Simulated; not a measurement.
# Tl_Mg (+1) in a 54-atom cell of MgO (Fm-3m), part 2 of 2

One charge state (+1) of a substitutional impurity in MgO (Fm-3m), run in a cell of 54 host atoms with 1 Mg taken out and 1 Tl put in.

Plane-wave PAW DFT, r2SCAN; relaxation and single points of a defect supercell at fixed charge in a uniform background.

So far: Starting point; Geometry, r2SCAN.

### 3. Single point on the relaxed structure

Level of this step: plane-wave PAW DFT, r2SCAN; single point of a charged defect supercell on the structure relaxed with r2SCAN; PAW set soft_1.

The relaxed structure is kept and the sampling changed to a 2×2×2 shifted mesh. This run also reports how far each state near the gap is spread, and the spin density at the nuclei.

The sampling is now a 2×2×2 shifted mesh.

qp1_M2.point/input.yaml reads:

```yaml
crystal:
  checkpoint: "../qp1_M2.relax.run"
  host: checkpoint
total_charge: 1
basis:
  ecutwfc: 500
  xc_grid: 2
hamiltonian:
  xc: r2scan
  pseudopotentials: { kind: paw, paw: { folder: soft_1 } }
kpoints:
  mp_grid: { grid: [2, 2, 2], shift: [0.5, 0.5, 0.5] }
magnetization:
  spin_polarized: true
  initial_magnetization: 2
  spin_locking: { lock_magnetization: hard }
scf:
  occupations: { method: fermi_dirac, width: 0.01 }
  max_iter: 60
output:
  forces: true
  eigenvalues: true
  charged_corrections:
    epsilon: 3.24
    static_epsilon: 10.37
    defect_position: [0.666667, 0.666667, 0.333333]
  eigenstates: { localisation: true }
  populations: true
  efg: {}
checkpoint:
  read: "../qp1_M2.relax.run"
  write: "../qp1_M2.point.run"
  compress: false
  write_wavefunctions: false
  write_every: 100000
```

The run is started by

```bash
dft run input.yaml --threads 4 --pin off --max-ram 7536MiB --backend cpu --events-out ev --progress --plain --runs-dir out
```

Numbers of over 12 decimals in the logs are rounded to 6 here.

The log of the run:

```text
[...]
crystal.checkpoint: the structure is that of <dir>, a `relax` run, at its step 9: its result, under r2scan at a charge of 1 e; 54 atoms read, 0 with a starting moment; crystal.structure_sha256 for this input is
Tl: output.efg is read without spin–orbit coupling, which moves field gradients at and beside such atoms by some per cent and up to a factor of two; PAW files take it under magnetization.noncollinear and magnetization.spin_orbit
[...]
Crystal: 54 atoms, lattice volume = 502.776 Å³
Basis set: ecut = 500 eV, 12675 PW (Γ), exchange–correlation on 144×144×144 points (8 copies of the dense FFT grid, shifted against one another)
Bands: 272, of which v1, the nominal top of the filled ones, is band 217 counted from 1 (216 counted from 0)
Symmetry: 1 space group operations
[...]
k-points: 4 of 8 (time reversal used)
[...]
Stability of the state it starts from, as read at its close in the collinear treatment: not read, because the mixer in use, unlike msr1, does not test its closes by its own steps (another_mixer); its run was given moments
Starting moments: Σ|m| = 2 μB on 54 of 54 sites; this step starts from the density that it was given
[...]
SCF iter  17: F=-76988.723864 eV  HF=-76988.723864 eV  |F-HF|=1.53e-8  |Δ(HF+E_count)|=   1.79e-8  Δρ=1.81e-6 (↑1.58e-6 ↓1.81e-6)  dr2=4.95e-8  dr2_τ=6.70e-10  dr2_m=1.16e-9  M=2.000 μB ∫|m|=2.197 μB  ethr=2.30e-11  ⟨swp⟩=4.2  Hψ=5426  notcnv=0
SCF 1 converged in 17 iterations: F = -76988.723864 eV  dr2 = 4.95e-8
[...]
this state was not tested for a lower state beside it, because the mixer in use, unlike msr1, does not test its closes by its own steps (another_mixer; see scf.mixing.algorithm and scf.lower_state_search)
SCF converged after 17 iterations
Magnetization: 2.0000 μB (218.0000 up, 216.0000 down)
Absolute magnetization: 2.1796 μB (∫|ρ↑−ρ↓|, with the PAW one-centre terms)
[...]
Per-site moments (μB) at R_I (Å): [(0.00308296, 0.814593), (0.030059, 0.856511), (-0.00024463, 0.866242), [... 51 left out ...]
Free energy (F): -76988.723864 eV
[...]
Internal energy: -76988.719276 eV  (E = F + TS)
E sigma→0 (E₀):  -76988.721570 eV
Entropy (-TS):   -0.004588 eV (-0.085 meV/atom)
Fermi energy:    9.770108 (↑ 13.009359, ↓ 8.164274) eV
[...]
--- Forces (eV/Å), atoms counted from 1 ---
  atom   1  Mg     0.03697841     0.01035643     0.02031603
  atom   2  O     -0.03369648     0.02819017     0.01463011
  [... 12 atoms left out ...]
  atom  15  Mg     0.02902375     0.03665704     0.02630442
  [... 12 atoms left out ...]
  atom  28  O     -0.02754188     0.13590419    -0.01776202
  [... 3 atoms left out ...]
  atom  32  O      0.13123213     0.02849666     0.00163126
  [... 1 atom left out ...]
  atom  34  O      0.02484307    -0.13483560     0.02735967
  [... 2 atoms left out ...]
  atom  37  Mg    -0.00470146     0.02328996     0.01520113
  [... 1 atom left out ...]
  atom  39  Mg    -0.01373533     0.02635210     0.01792260
  [... 4 atoms left out ...]
  atom  44  O     -0.03457094     0.00418588     0.09375029
  [... 1 atom left out ...]
  atom  46  O     -0.00146923    -0.03136221    -0.13288335
  [... 3 atoms left out ...]
  atom  50  O     -0.09327755    -0.00376332     0.03284792
  atom  51  Tl     0.00215674     0.00344920    -0.00723803
  [... 3 atoms left out ...]
  max |Σ_I F_I| component: 1.19e-2 eV/Å
--- PAW observables at the nuclei: V_zz in 10²¹ V/m², potentials from the cell's mean, atoms counted from 1 ---
  [... 28 lines on atoms farther from the defect left out ...]
  atom  15  Mg V_zz =    +0.525341   η = 0.2106   by run symmetry: allowed
            electrostatic potential = -1106.278332 V   contact ρ = 7811.494172 e/Å³   contact ρ_s (e/Å³): all electrons -0.033796, valence -0.033089
  [... 24 lines on atoms farther from the defect left out ...]
  atom  28  O  V_zz =    +4.160518   η = 0.0445   by run symmetry: allowed
[...]
atom  32  O  V_zz =    +3.309858   η = 0.0809   by run symmetry: allowed
[...]
atom  34  O  V_zz =    +4.217740   η = 0.0425   by run symmetry: allowed
[...]
atom  37  Mg V_zz =    +0.501143   η = 0.2382   by run symmetry: allowed
[...]
atom  39  Mg V_zz =    +0.528476   η = 0.0593   by run symmetry: allowed
[...]
atom  44  O  V_zz =    +4.169515   η = 0.0476   by run symmetry: allowed
[...]
atom  46  O  V_zz =    +3.315982   η = 0.0809   by run symmetry: allowed
[...]
atom  50  O  V_zz =    +4.109182   η = 0.0504   by run symmetry: allowed
[...]
atom  51  Tl V_zz =    -0.489819   η = 0.6755   by run symmetry: allowed
[...]
--- Charged-cell corrections in eV (Makov–Payne, q = +1.000 e, ε = 3.240 of the electrons, 10.370 with the ions) ---
[...]
E_corr1          = +0.807157  (monopole, q²α_M/2εL)
  F Makov-Payne    = n/a  (the rows are of the electrons' constant alone; dft place-levels tells what screens the charge)
[...]
--- Band table (eV; the first three rows and the last of 8) ---
[...]
[... further k-points left out ...]
--- Löwdin populations: 54 sites ---
  site symbol       q [e]    m [muB]
     0     Mg      8.4271    -0.0004
     1      O      7.4042     0.0328
  [... 12 atoms left out ...]
    14     Mg      8.4145    -0.0002
  [... 12 atoms left out ...]
    27      O      7.2052     0.2027
  [... 3 atoms left out ...]
    31      O      7.2215     0.1777
  [... 1 atom left out ...]
    33      O      7.2040     0.2043
  [... 2 atoms left out ...]
    36     Mg      8.4144    -0.0003
  [... 1 atom left out ...]
    38     Mg      8.4145    -0.0003
  [... 4 atoms left out ...]
    43      O      7.2051     0.2021
  [... 1 atom left out ...]
    45      O      7.2214     0.1780
  [... 3 atoms left out ...]
    49      O      7.2062     0.2003
    50     Tl     12.6907     0.4194
  [... 3 atoms left out ...]
  spilling = 0.008009 (of n_electrons = 434.000000)
```

It took 3.3 min on 4 threads of Arm Neoverse V1, shared host; peak memory 3.9 GiB; 13 min of CPU time.

Under r2SCAN at a 2×2×2 shifted mesh the largest force component on this structure is 0.14 eV/Å, so it isn't at rest in these settings.

States next to the filling edge at the first k-point, on the run's own zero (eigenstates.tsv). The participation number counts the atoms that a state is spread over, of 54; bands count from 0.

```csv
spin,band,energy (eV),occupation,participation,largest share on,share
down,210,7.638,1.00,30.4,O10,0.05
down,211,7.730,1.00,28.5,O22,0.05
down,212,7.737,1.00,28.0,O10,0.06
down,213,7.985,1.00,28.3,O32,0.06
down,214,7.997,1.00,28.9,O34,0.05
down,215,8.159,0.62,16.9,O46,0.13
down,216,8.193,0.05,16.1,O34,0.11
down,217,12.066,0.00,7.2,Tl51,0.30
down,218,14.747,0.00,50.5,Tl51,0.05
down,219,15.898,0.00,27.6,Tl51,0.12
down,220,16.038,0.00,16.9,Tl51,0.16
up,212,7.578,1.00,28.3,O12,0.05
up,213,7.700,1.00,25.7,O42,0.06
up,214,7.706,1.00,26.0,O12,0.06
up,215,7.967,1.00,27.2,O26,0.06
up,216,7.971,1.00,27.4,O26,0.06
up,217,11.210,1.00,6.5,Tl51,0.33
up,218,14.649,0.00,51.6,Tl51,0.04
up,219,15.652,0.00,21.5,Tl51,0.15
up,220,15.713,0.00,14.0,Tl51,0.19
up,221,15.747,0.00,14.4,Tl51,0.19
up,222,16.550,0.00,49.2,O26,0.03
```

Löwdin populations of the atoms near the centre, and their excess over far atoms of the same element, which can also hold differences between inequivalent host sites (the log counts sites from 0):

```csv
atom,distance from the centre (Å),electrons,excess
Tl51,0.00,12.691,-
O50,2.27,7.206,-0.201
O34,2.28,7.204,-0.203
O44,2.28,7.205,-0.202
O28,2.29,7.205,-0.202
O32,2.29,7.222,-0.185
O46,2.29,7.221,-0.185
Mg37,3.01,8.414,-0.016
```

The largest moments in the atoms' spheres: Tl51 0.21, O34 0.19, O28 0.19, O44 0.19, O50 0.19, O46 0.17 μB.

Isotropic hyperfine couplings from the contact spin densities (Fermi contact term with core polarisation, no dipolar part), the largest:

| atom | isotope | distance from the centre (Å) | contact spin density (e/Å³) | A (MHz) |
| --- | --- | --- | --- | --- |
| Tl51 | 205Tl | 0.00 | 287 | 55658.0 |
| O34 | 17O | 2.28 | 1.17 | -52.5 |
| O28 | 17O | 2.29 | 1.16 | -52.3 |
| O44 | 17O | 2.28 | 1.16 | -52.3 |
| O50 | 17O | 2.27 | 1.16 | -52.1 |
| O46 | 17O | 2.29 | 1.12 | -50.1 |
| O32 | 17O | 2.29 | 1.12 | -50.1 |
| O18 | 17O | 4.70 | 0.0556 | -2.5 |
| O12 | 17O | 4.71 | 0.0556 | -2.5 |
| O10 | 17O | 4.71 | 0.0521 | -2.3 |

From the caveats of place-levels on the r2SCAN run of this state at a 2×2×2 shifted mesh, each cut to its opening words:

- charge +1 (2 μB): it parts from the run at its places by a charge that spreads by about 2 Å along one vector (1.3 Å or more is wide), by its potential at epsilon 3.24, taken for [...]
- charge +1 (2 μB): its alignment with the host at atomic sites is doubtful: the cell is too small to show whether the defect's potential has decayed: take a larger one
- charge +1 (2 μB): its moments are held at its close (magnetization.spin_locking), by a field of 1.597 eV a Bohr magneton, and its energy and levels are of the state that this [...]
- charge +1 (2 μB): flagged: stability check not made

### 4. Outcome

| Property | Result |
| --- | --- |
| charge | +1 |
| total moment | 2.00 μB, locked in the input |
| energy over the lowest state of this charge, uncorrected | 3.82 eV |
| energy gained in the first finished relaxation of this state as set up | 2.87 eV, from the randomly displaced start |
| largest displacement from the ideal sites | 0.19 Å |
| neighbours of Tl51 | O 2.28, O 2.28, O 2.28, O 2.28, O 2.29, O 2.29 Å |
| correction by place-levels, image charge and alignment (r2SCAN) | 0.62 eV |
| move of Tl51 off its site | 0.00 Å |
| states at the filling edge | filled in part |
| largest moment in an atom's sphere | 0.21 μB on Tl51; 3 others come within a tenth of that |

At charge +1 the cell relaxes by 2.87 eV from its start (a figure that depends in part on that start) in its first finished relaxation; after the last one (r2SCAN) atoms stand up to 0.19 Å from the ideal sites. place-levels (r2SCAN) holds charge +1 at 0 μB (lowest) and 2 μB (3.75 eV over the lowest), and puts (+1/0) at 3.65 eV above the valence top, with a gap of 5.68 eV. Another run of this charge, with another spin or start, lies 3.82 eV lower under r2SCAN at a 2×2×2 shifted mesh, so this is not the ground state. The energy fell by 2.867 eV from the randomly displaced start; against the sites as typed, O46 ends farthest off, by 0.19 Å, once the mean shift is taken out. Under r2SCAN at a 2×2×2 shifted mesh, some levels at the filling edge are filled in part, under a smearing of 0.01 eV. What this leaves open: the images are only 8.9 Å apart; r2SCAN makes the gap too small and tends to spread out bound carriers; spin–orbit coupling, which can matter with heavy atoms, is left out; force components of up to 0.14 eV/Å remain in a run at the final settings.

[Logs are printed without paths, hosts, clocks, repeated set-up lines and the standing remarks that a program may print on its own settings, such as how far it seeks lower states.]

[Hosts, paths, dates, database ids (printed as entryN), source tags and the programs' standing remarks are cut or masked in the printed files.]

[A defect's name tells the site on which it was built; relaxed atoms can leave that site.]

[For some hosts the program warned that the k-mesh of the response run may be too coarse for force constants and the static dielectric constant; such warnings are not shown here.]
